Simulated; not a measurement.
Records of electronic-structure calculations.

## Lattice dynamics of NiTe2 (Melonite, P-3m1)

It takes space group P-3m1 (No. 164, trigonal). Conventional cell: a = 3.832 Å, b = 3.832 Å, c = 5.147 Å, α = 90.00°, β = 90.00°, γ = 120.00°. Nearest to Ni lie 6 Te at 2.56 Å. Nearest to Te lie 3 Ni at 2.56 Å. Farther neighbours and most contacts between anions are not listed.

```
method                                                  : DFT PBEsol, scalar-relativistic, plane waves, PAW; PAW set soft_1
program                                                 : unnamed code
settings of one run                                     : cutoff 420 eV, 15×15×10 k-mesh, 3×3×2 q-mesh, Methfessel-Paxton occupations, smearing width 0.2 eV, PAW set soft 1
cost                                                    : 4 runs, 8.7 min in all on 4 threads of AMD EPYC 9R45, shared host (the runs of this entry)
notes                                                   : The database entry behind the starting cell differs from later determinations by our own check (c about 0.7 % long). This run has no spin polarisation, although Ni can carry a moment. The program’s warnings: phonon interpolation lacks quadrupole term. With no gap, or one that is small against the smearing, the frequencies hang on the k mesh and the smearing, most of all near Kohn anomalies. The phonon runs are without spin polarisation, although Ni often carries a moment. Spin-orbit coupling is left out, which can matter for the heavy elements here. [rest of the remark cut]
space group after relaxation (within 0.01 Å)            : P-3m1
volume per atom                                         : 21.8 Å³
electronic character                                    : no gap on this mesh
highest optical mode at the zone centre (no LO-TO term) : 225 cm⁻¹
lowest optical zone-centre mode                         : 85.5 cm⁻¹
lowest mode on the q mesh (acoustic modes at Γ apart)   : 34.9 cm⁻¹
highest frequency on the path or at a solved wavevector : 225 cm⁻¹
zero-point energy per atom                              : 25.3 meV
heat capacity at 300 K                                  : 23.9 J/(mol atoms K)
vibrational entropy at 300 K                            : 38.9 J/(mol atoms K)
Debye temperature (second moment)                       : 277 K
imaginary modes on the 3×3×2 q mesh                     : none
```

The structure is a minimum as far as tested: no mode is imaginary at the 6 irreducible wavevectors of the 3×3×2 mesh, and the softest away from the acoustic zeros lies at 35 cm⁻¹. The optical modes at Γ span 85 to 225 cm⁻¹.

[Logs are printed without paths, hosts, clocks, repeated set-up lines and the standing remarks that a program may print on its own settings, such as how far it seeks lower states.]

[Hosts, paths, dates, database ids (printed as entryN), source tags and the programs' standing remarks are cut or masked in the printed files.]
